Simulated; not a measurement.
# Fermi-contact shifts in NaMnPO4

How far does Mn shift the 31P, 23Na and 17O resonances of NaMnPO4 at 340 K?

Main program and level: unnamed code; DFT, PBEsol+U, plane-wave PAW, default files (PAW set soft_2), collinear spin, scalar-relativistic.

## (1) Starting point

The structure is orthorhombic, space group Pnma (No. 62). Conventional cell: a = 9.088 Å, b = 6.904 Å, c = 5.113 Å, α = 90.00°, β = 90.00°, γ = 90.00°. Nearest to Mn lie 6 O at 2.08 to 2.38 Å. P has 4 O at 1.54 to 1.57 Å nearest. Nearest to Na lie 8 O at 2.32 to 2.93 Å and 1 P at 2.96 Å. Nearest to O lie 1 P at 1.56 Å and 2 Na at 2.36 to 2.73 Å and 2 Mn at 2.38 Å. Nearest to O lie 1 P at 1.57 Å and 2 Mn at 2.22 Å and 2 Na at 2.47 to 2.64 Å. Nearest to O lie 1 P at 1.54 Å and 1 Mn at 2.08 Å and 2 Na at 2.32 to 2.93 Å. Farther neighbours and most contacts between anions are not listed.

The cell is an entry of the Crystallography Open Database; it need not be the form that is stable at ambient conditions. The atoms were relaxed beforehand at this level of theory at fixed cell, with all moments parallel.

## (2) All moments parallel

With all Mn moments parallel, the spin density at each nucleus is that of the fully magnetised paramagnet. A Hubbard U holds the open shell closer to the ion than the plain functional does, which changes how much spin reaches the ligands.

input.yaml reads:

```yaml
crystal:
  lattice:
    - [9.0882, 0.0, 0.0]
    - [0.0, 6.9041, 0.0]
    - [0.0, 0.0, 5.1134]
  atoms:
    - { symbol: Mn, position: [0.5, 0.5, 0.5], spin: 5.0 }
    - { symbol: Mn, position: [0.0, 0.5, 0.0], spin: 5.0 }
    - { symbol: Mn, position: [0.5, 0.0, 0.5], spin: 5.0 }
    - { symbol: Mn, position: [0.0, 0.0, 0.0], spin: 5.0 }
    - { symbol: P, position: [0.6761151293, 0.25, 0.973309603] }
    - { symbol: P, position: [0.8238848707, 0.75, 0.473309603] }
    - { symbol: P, position: [0.3238848707, 0.75, 0.026690397] }
    - { symbol: P, position: [0.1761151293, 0.25, 0.526690397] }
    - { symbol: Na, position: [0.6488351735, 0.75, 0.9756747277] }
    - { symbol: Na, position: [0.8511648265, 0.25, 0.4756747277] }
    - { symbol: Na, position: [0.3511648265, 0.25, 0.0243252723] }
    - { symbol: Na, position: [0.1488351735, 0.75, 0.5243252723] }
    - { symbol: O, position: [0.62049503, 0.25, 0.2616288903] }
    - { symbol: O, position: [0.87950497, 0.75, 0.7616288903] }
    - { symbol: O, position: [0.37950497, 0.75, 0.7383711097] }
    - { symbol: O, position: [0.12049503, 0.25, 0.2383711097] }
    - { symbol: O, position: [0.8487268045, 0.25, 0.959050383] }
    - { symbol: O, position: [0.6512731955, 0.75, 0.459050383] }
    - { symbol: O, position: [0.1512731955, 0.75, 0.040949617] }
    - { symbol: O, position: [0.3487268045, 0.25, 0.540949617] }
    - { symbol: O, position: [0.3789381771, 0.9327453658, 0.1680914105] }
    - { symbol: O, position: [0.1210618229, 0.0672546342, 0.6680914105] }
    - { symbol: O, position: [0.6210618229, 0.4327453658, 0.8319085895] }
    - { symbol: O, position: [0.8789381771, 0.5672546342, 0.3319085895] }
    - { symbol: O, position: [0.6210618229, 0.0672546342, 0.8319085895] }
    - { symbol: O, position: [0.8789381771, 0.9327453658, 0.3319085895] }
    - { symbol: O, position: [0.3789381771, 0.5672546342, 0.1680914105] }
    - { symbol: O, position: [0.1210618229, 0.4327453658, 0.6680914105] }
magnetization:
  spin_polarized: true
kpoints:
  mp_grid: { grid: [3, 4, 5] }
scf:
  lower_state_search: "off"
  occupations: { method: fermi_dirac, width: 0.02 }
hamiltonian:
  xc: pbesol
  hubbard: [{ species: Mn, l: d, u_eff: 3.9 }]
output:
  efg:
    contact_densities: true
    quadrupole_moments_barn: { Mn: 0.33, Na: 0.104, O: -0.02558 }
  forces: false
  write_density: true
  write_potential: true
  elf: true
  volumetric_format: npy
```

The run is started by

```
dft run input.yaml --threads 4 --pin off --max-ram 16384MiB --backend cpu --events-out ev --progress --plain --runs-dir out
```

Numbers of over 12 decimals in the logs are rounded to 6 here.

What it wrote:

```text
[a pick of lines, long numbers rounded; other set-up, energy and force rows are left out]
Functional definition: PBEsol
Crystal: 28 atoms, lattice volume = 320.845 Å³
Basis set: ecut = 420 eV, 6285 PW (Γ)
Symmetry: 8 space group operations
Magnetic group: BNS 62.441 (UNI 539), of the structure as read, at distance tolerance 6.8e-5 Å
k-points: 18 of 60
Functional: x = pbesol(κ = 0.804, μ = 0.123457), c = pbesol(β = 0.046)
SCF iter   1: F=—  HF=-33348.208523 eV  |F-HF|=—  |Δ(HF+E_count)|=         —  Δρ=8.72e-2 (↑7.97e-2 ↓8.72e-2)  dr2=9.36e1  dr2_m=8.74e-1  M=19.999 μB ∫|m|=19.999 μB  β_m=0.30  ethr=3.10e-3  ⟨swp⟩=6.2  Hψ=21347  notcnv=0  defer=223
preconditioner: auto → Resta (q_TF=auto, 2.546 Å⁻¹)  ε∞=3.7  [insulator: Δε(μ)=0.229 eV  Ē_g=16.668 eV  σ=0.020 eV  W_gap=0.99  n_scr=78 (ndim 8)  ℏωp=27.2 eV  f_vac=0.000  D(μ)=0.05/eV (n_scr^D=0)  ε∞_Penn≈3.7]
SCF iter   2: F=—  HF=-33330.751729 eV  |F-HF|=—  |Δ(HF+E_count)|=    1.75e1  Δρ=3.44e-2 (↑3.44e-2 ↓2.84e-2)  dr2=1.34e1  dr2_m=1.58e-1  M=20.000 μB ∫|m|=20.004 μB  β_m=0.30  ethr=3.10e-3  ⟨swp⟩=3.1  Hψ=10740  notcnv=0  defer=888
SCF iter   3: F=—  HF=-33328.141822 eV  |F-HF|=—  |Δ(HF+E_count)|=    2.61e0  Δρ=2.12e-2 (↑2.12e-2 ↓1.94e-2)  dr2=5.34e0  dr2_m=4.35e-2  M=20.000 μB ∫|m|=20.010 μB  β_m=0.54  ethr=3.10e-3  ⟨swp⟩=3.0  Hψ=8321  notcnv=0  defer=888
SCF iter   4: F=—  HF=-33326.688314 eV  |F-HF|=—  |Δ(HF+E_count)|=    1.45e0  Δρ=5.32e-3 (↑5.16e-3 ↓5.32e-3)  dr2=3.00e-1  dr2_m=2.31e-3  M=20.000 μB ∫|m|=20.019 μB  β_m=0.66  ethr=2.52e-3  ⟨swp⟩=3.7  Hψ=9418  notcnv=0  defer=895
SCF iter   5: F=—  HF=-33326.695356 eV  |F-HF|=—  |Δ(HF+E_count)|=   7.04e-3  Δρ=2.32e-3 (↑2.32e-3 ↓1.55e-3)  dr2=4.20e-2  dr2_m=1.59e-3  M=20.000 μB ∫|m|=20.023 μB  β_m=0.77  ethr=1.42e-4  ⟨swp⟩=3.8  Hψ=9791  notcnv=0  defer=876
SCF iter   6: F=—  HF=-33326.697594 eV  |F-HF|=—  |Δ(HF+E_count)|=   2.24e-3  Δρ=1.04e-3 (↑1.04e-3 ↓7.47e-4)  dr2=6.25e-3  dr2_m=2.55e-4  M=20.000 μB ∫|m|=20.023 μB  β_m=0.70  ethr=1.98e-5  ⟨swp⟩=3.6  Hψ=8743  notcnv=0  defer=874
SCF iter   7: F=—  HF=-33326.696906 eV  |F-HF|=—  |Δ(HF+E_count)|=   6.89e-4  Δρ=2.67e-4 (↑2.67e-4 ↓2.67e-4)  dr2=7.90e-4  dr2_m=1.89e-5  M=20.000 μB ∫|m|=20.023 μB  β_m=0.79  ethr=2.95e-6  ⟨swp⟩=2.2  Hψ=7699  notcnv=0  defer=874
SCF iter   8: F=—  HF=-33326.697258 eV  |F-HF|=—  |Δ(HF+E_count)|=   3.52e-4  Δρ=1.41e-4 (↑1.41e-4 ↓1.23e-4)  dr2=1.82e-4  dr2_m=1.65e-6  M=20.000 μB ∫|m|=20.023 μB  β_m=0.80  ethr=3.73e-7  ⟨swp⟩=2.0  Hψ=6866  notcnv=0  defer=874
SCF iter   9: F=—  HF=-33326.697271 eV  |F-HF|=—  |Δ(HF+E_count)|=   1.25e-5  Δρ=4.26e-5 (↑3.51e-5 ↓4.26e-5)  dr2=1.59e-5  dr2_m=3.19e-7  M=20.000 μB ∫|m|=20.023 μB  β_m=0.78  ethr=8.59e-8  ⟨swp⟩=2.1  Hψ=7548  notcnv=0  defer=874
SCF iter  10: F=—  HF=-33326.697700 eV  |F-HF|=—  |Δ(HF+E_count)|=   4.30e-4  Δρ=2.64e-5 (↑2.64e-5 ↓1.47e-5)  dr2=2.95e-6  dr2_m=3.38e-7  M=20.000 μB ∫|m|=20.023 μB  β_m=0.75  ethr=7.52e-9  ⟨swp⟩=2.1  Hψ=7656  notcnv=0  defer=874
SCF iter  11: F=—  HF=-33326.697700 eV  |F-HF|=—  |Δ(HF+E_count)|=   1.09e-7  Δρ=5.27e-6 (↑5.27e-6 ↓3.83e-6)  dr2=2.25e-7  dr2_m=7.41e-9  M=20.000 μB ∫|m|=20.023 μB  β_m=0.83  ethr=1.39e-9  ⟨swp⟩=2.4  Hψ=7323  notcnv=0  defer=874
SCF iter  12: F=-33326.697700 eV  HF=-33326.697700 eV  |F-HF|=6.02e-9  |Δ(HF+E_count)|=   1.49e-7  Δρ=2.15e-6 (↑2.15e-6 ↓1.69e-6)  dr2=4.01e-8  dr2_m=1.10e-9  M=20.000 μB ∫|m|=20.023 μB  ethr=4.72e-11  ⟨swp⟩=13.7  Hψ=25461  notcnv=0
SCF 1 converged in 12 iterations: F = -33326.697700 eV  dr2 = 4.01e-8
SCF converged after 12 iterations
Magnetization: 20.0000 μB (116.0000 up, 96.0000 down)
Absolute magnetization: 20.0239 μB (∫|ρ↑−ρ↓|, with the PAW one-centre terms)
Per-site moments (μB) at R_I (Å): [(4.151603, 0.856029), (4.151603, 0.856029), (4.151603, 0.856029), (4.151603, 0.856029), (0.00819185, 0.634364), (0.00819185, 0.634364), (0.00819185, 0.634364), (0.00819185, 0.634364), (2.8337482937417795e-5, 0.958723), (2.8337482937510915e-5, 0.958723), (2.8337482937540835e-5, 0.958723), (2.833748293744472e-5, 0.958723), (0.028395, 0.642899), (0.028395, 0.642899), (0.028395, 0.64289 [...]
Free energy (F): -33326.697700 eV
Fermi energy:    8.598873 eV
--- PAW observables at the nuclei: V_zz in 10²¹ V/m², potentials from the cell's mean, atoms counted from 1 ---
  atom   1  Mn V_zz =    -5.944041   η = 0.9548   by run symmetry: allowed   C_q = -47.4297 MHz
            electrostatic potential = -3026.780600 V   contact ρ = 87572.728289 e/Å³   contact ρ_s (e/Å³): all electrons -4.161782, valence +5.826789
  atom   2  Mn V_zz =    -5.944041   η = 0.9548   by run symmetry: allowed   C_q = -47.4297 MHz
            electrostatic potential = -3026.780600 V   contact ρ = 87572.728289 e/Å³   contact ρ_s (e/Å³): all electrons -4.161782, valence +5.826789
  atom   3  Mn V_zz =    -5.944041   η = 0.9548   by run symmetry: allowed   C_q = -47.4297 MHz
            electrostatic potential = -3026.780600 V   contact ρ = 87572.728289 e/Å³   contact ρ_s (e/Å³): all electrons -4.161782, valence +5.826789
  atom   4  Mn V_zz =    -5.944041   η = 0.9548   by run symmetry: allowed   C_q = -47.4297 MHz
            electrostatic potential = -3026.780600 V   contact ρ = 87572.728289 e/Å³   contact ρ_s (e/Å³): all electrons -4.161782, valence +5.826789
[...]
electrostatic potential = -979.834818 V   contact ρ = 5875.996204 e/Å³   contact ρ_s (e/Å³): all electrons -0.007752, valence -0.007331
  atom  11  Na V_zz =    -0.974248   η = 0.9041   by run symmetry: allowed   C_q = -2.4499 MHz
            electrostatic potential = -979.834818 V   contact ρ = 5875.996204 e/Å³   contact ρ_s (e/Å³): all electrons -0.007752, valence -0.007331
  atom  12  Na V_zz =    -0.974248   η = 0.9041   by run symmetry: allowed   C_q = -2.4499 MHz
            electrostatic potential = -979.834818 V   contact ρ = 5875.996204 e/Å³   contact ρ_s (e/Å³): all electrons -0.007752, valence -0.007331
  atom  13  O  V_zz =    +8.804206   η = 0.1858   by run symmetry: allowed   C_q = -5.4456 MHz
            electrostatic potential = -621.467005 V   contact ρ = 2142.842017 e/Å³   contact ρ_s (e/Å³): all electrons +0.719659, valence +0.756150
  atom  14  O  V_zz =    +8.804206   η = 0.1858   by run symmetry: allowed   C_q = -5.4456 MHz
            electrostatic potential = -621.467005 V   contact ρ = 2142.842017 e/Å³   contact ρ_s (e/Å³): all electrons +0.719659, valence +0.756150
  atom  15  O  V_zz =    +8.804206   η = 0.1858   by run symmetry: allowed   C_q = -5.4456 MHz
            electrostatic potential = -621.467005 V   contact ρ = 2142.842017 e/Å³   contact ρ_s (e/Å³): all electrons +0.719659, valence +0.756150
  atom  16  O  V_zz =    +8.804206   η = 0.1858   by run symmetry: allowed   C_q = -5.4456 MHz
            electrostatic potential = -621.467005 V   contact ρ = 2142.842017 e/Å³   contact ρ_s (e/Å³): all electrons +0.719659, valence +0.756150
  atom  17  O  V_zz =    +8.749154   η = 0.2795   by run symmetry: allowed   C_q = -5.4115 MHz
            electrostatic potential = -621.266578 V   contact ρ = 2142.433997 e/Å³   contact ρ_s (e/Å³): all electrons +0.815230, valence +0.858450
  atom  18  O  V_zz =    +8.749154   η = 0.2795   by run symmetry: allowed   C_q = -5.4115 MHz
            electrostatic potential = -621.266578 V   contact ρ = 2142.433997 e/Å³   contact ρ_s (e/Å³): all electrons +0.815230, valence +0.858450
  atom  19  O  V_zz =    +8.749154   η = 0.2795   by run symmetry: allowed   C_q = -5.4115 MHz
            electrostatic potential = -621.266578 V   contact ρ = 2142.433997 e/Å³   contact ρ_s (e/Å³): all electrons +0.815230, valence +0.858450
  atom  20  O  V_zz =    +8.749154   η = 0.2795   by run symmetry: allowed   C_q = -5.4115 MHz
            electrostatic potential = -621.266578 V   contact ρ = 2142.433997 e/Å³   contact ρ_s (e/Å³): all electrons +0.815230, valence +0.858450
  atom  21  O  V_zz =    +8.780606   η = 0.2082   by run symmetry: allowed   C_q = -5.4310 MHz
            electrostatic potential = -621.684121 V   contact ρ = 2142.336832 e/Å³   contact ρ_s (e/Å³): all electrons +0.379049, valence +0.405976
  atom  22  O  V_zz =    +8.780606   η = 0.2082   by run symmetry: allowed   C_q = -5.4310 MHz
            electrostatic potential = -621.684121 V   contact ρ = 2142.336832 e/Å³   contact ρ_s (e/Å³): all electrons +0.379049, valence +0.405976
  atom  23  O  V_zz =    +8.780606   η = 0.2082   by run symmetry: allowed   C_q = -5.4310 MHz
            electrostatic potential = -621.684121 V   contact ρ = 2142.336832 e/Å³   contact ρ_s (e/Å³): all electrons +0.379049, valence +0.405976
  atom  24  O  V_zz =    +8.780606   η = 0.2082   by run symmetry: allowed   C_q = -5.4310 MHz
            electrostatic potential = -621.684121 V   contact ρ = 2142.336832 e/Å³   contact ρ_s (e/Å³): all electrons +0.379049, valence +0.405976
  atom  25  O  V_zz =    +8.780606   η = 0.2082   by run symmetry: allowed   C_q = -5.4310 MHz
            electrostatic potential = -621.684121 V   contact ρ = 2142.336832 e/Å³   contact ρ_s (e/Å³): all electrons +0.379049, valence +0.405976
  atom  26  O  V_zz =    +8.780606   η = 0.2082   by run symmetry: allowed   C_q = -5.4310 MHz
            electrostatic potential = -621.684121 V   contact ρ = 2142.336832 e/Å³   contact ρ_s (e/Å³): all electrons +0.379049, valence +0.405976
  atom  27  O  V_zz =    +8.780606   η = 0.2082   by run symmetry: allowed   C_q = -5.4310 MHz
            electrostatic potential = -621.684121 V   contact ρ = 2142.336832 e/Å³   contact ρ_s (e/Å³): all electrons +0.379049, valence +0.405976
  atom  28  O  V_zz =    +8.780606   η = 0.2082   by run symmetry: allowed   C_q = -5.4310 MHz
            electrostatic potential = -621.684121 V   contact ρ = 2142.336832 e/Å³   contact ρ_s (e/Å³): all electrons +0.379049, valence +0.405976
--- Band table (eV; the first three rows and the last of 36) ---
  k-point 0 ↑: bands = ["-73.2193", "-73.2193", "-73.2188", "-73.2188", "-42.8049", "-42.8046", "-42.8045", "-42.8044", "-42.1683", "-42.1683", "-42.1659", "-42.1659", "-42.1060", "-42.1060", "-42.0965", "-42.0965", "-42.0362", "-42.0362", "-42.0353", "-42.0353", "-15.0042", "-14.9882", "-14.9462", "-14.9421", "-14.9294", "-14.9287", "-14.9264", "-14.9263", "-14.9069", "-14.8952", "-14.8913", "-14.8821", "-14.3388",  [...]
  k-point 1 ↑: bands = ["-73.2193", "-73.2193", "-73.2188", "-73.2188", "-42.8048", "-42.8046", "-42.8046", "-42.8045", "-42.1683", "-42.1683", "-42.1659", "-42.1659", "-42.1060", "-42.1060", "-42.0965", "-42.0965", "-42.0362", "-42.0362", "-42.0353", "-42.0353", "-15.0040", "-14.9915", "-14.9594", "-14.9577", "-14.9476", "-14.9462", "-14.9297", "-14.9295", "-14.9052", "-14.8958", "-14.8906", "-14.8831", "-14.2690",  [...]
  k-point 2 ↑: bands = ["-73.2193", "-73.2193", "-73.2188", "-73.2188", "-42.8048", "-42.8048", "-42.8046", "-42.8045", "-42.1683", "-42.1683", "-42.1659", "-42.1659", "-42.1060", "-42.1060", "-42.0965", "-42.0965", "-42.0362", "-42.0362", "-42.0353", "-42.0353", "-15.0094", "-15.0016", "-14.9974", "-14.9879", "-14.9575", "-14.9550", "-14.9328", "-14.9325", "-14.9014", "-14.8978", "-14.8886", "-14.8858", "-14.1340",  [...]
  k-point 17 ↓: bands = ["-68.1969", "-68.1969", "-68.1969", "-68.1969", "-42.8043", "-42.8043", "-42.8043", "-42.8043", "-37.2441", "-37.2441", "-37.2441", "-37.2441", "-37.1599", "-37.1599", "-37.1599", "-37.1599", "-37.0944", "-37.0944", "-37.0943", "-37.0943", "-15.0093", "-15.0093", "-15.0037", "-15.0037", "-14.9480", "-14.9480", "-14.9372", "-14.9372", "-14.8990", "-14.8990", "-14.8966", "-14.8966", "-13.9694", [...]
Occupation matrices written to <dir>
```

It took 55 s on 4 threads of Arm Neoverse V2, shared host; peak memory 2.2 GiB.

The cell holds 20.00 μB on 4 Mn, so S = 2.50. The contact field is B = (2μ₀/3) μB ρ_s, 7.769 T for 1 e/Å³, and A_iso = γB/(2πS) sums over all ions. The valence part leaves out the polarisation of the shells that the files keep in the core (H has none; for Li and Na most or all inner electrons count as valence):

```tsv
site	atom	atoms in cell	links to Mn	field (T)	valence part (T)	A_iso (MHz)
P	5	4	6 Mn through links of 128° (4) and 138° (2)	4.00	3.92	27.6
Na	9	4	6 Mn through links of 79 to 86° (6) and 95 to 100° (6)	-0.0602	-0.0570	-0.271
O(1)	13	4	bonded to 2 Mn at 2.38 Å	5.59	5.87	-12.9
O(2)	17	4	bonded to 2 Mn at 2.22 Å	6.33	6.67	-14.6
O(3)	21	8	bonded to 1 Mn at 2.08 Å	2.94	3.15	-6.80
```

Spin density in the ab plane at fractional z = 0.024, with atoms of Mn and P and Na and O within 0.2 Å of it.

Values in e/Å³, 10 rows by 16 columns, each cell a mean:
```
2.4 0.4 0.0 0.0 0.0 0.0 0.0 0.0 0.0 0.0 0.0 0.0 0.0 0.0 0.2 1.6
0.1 0.0 0.0 0.0 0.0 0.0 0.0 0.0 0.0 0.0 0.0 0.0 0.0 0.0 0.0 0.1
0.0 0.0 0.1 0.0 0.0 0.0 0.0 0.0 0.0 0.0 0.0 0.0 0.0 0.0 0.0 0.0
0.3 0.1 0.0 0.0 0.0 0.0 0.0 0.0 0.0 0.0 0.0 0.0 0.0 0.0 0.0 0.2
4.0 0.5 0.0 0.0 0.0 0.0 0.0 0.0 0.0 0.0 0.0 0.0 0.0 0.0 0.2 2.5
2.5 0.4 0.0 0.0 0.0 0.0 0.0 0.0 0.0 0.0 0.0 0.0 0.0 0.0 0.2 1.6
0.1 0.0 0.0 0.0 0.0 0.0 0.0 0.0 0.0 0.0 0.0 0.0 0.0 0.0 0.0 0.1
0.0 0.0 0.0 0.0 0.0 0.0 0.0 0.0 0.0 0.0 0.0 0.0 0.0 0.0 0.0 0.0
0.3 0.1 0.0 0.0 0.0 0.0 0.0 0.0 0.0 0.0 0.0 0.0 0.0 0.0 0.0 0.2
4.0 0.5 0.0 0.0 0.0 0.0 0.0 0.0 0.0 0.0 0.0 0.0 0.0 0.0 0.2 2.5
```
Columns run along a (9.1 Å), rows up along b (6.9 Å). Atoms in or near the plane, at fractional coordinates: Mn at (0.00, 0.50), Mn at (0.00, 0.00), P at (0.32, 0.75), Na at (0.35, 0.25), O at (0.15, 0.75).

(Continued in part 2 of 2.)

[Logs are printed without paths, hosts, clocks, repeated set-up lines and the standing remarks that a program may print on its own settings, such as how far it seeks lower states.]

[Hosts, paths, dates, database ids (printed as entryN), source tags and the programs' standing remarks are cut or masked in the printed files.]
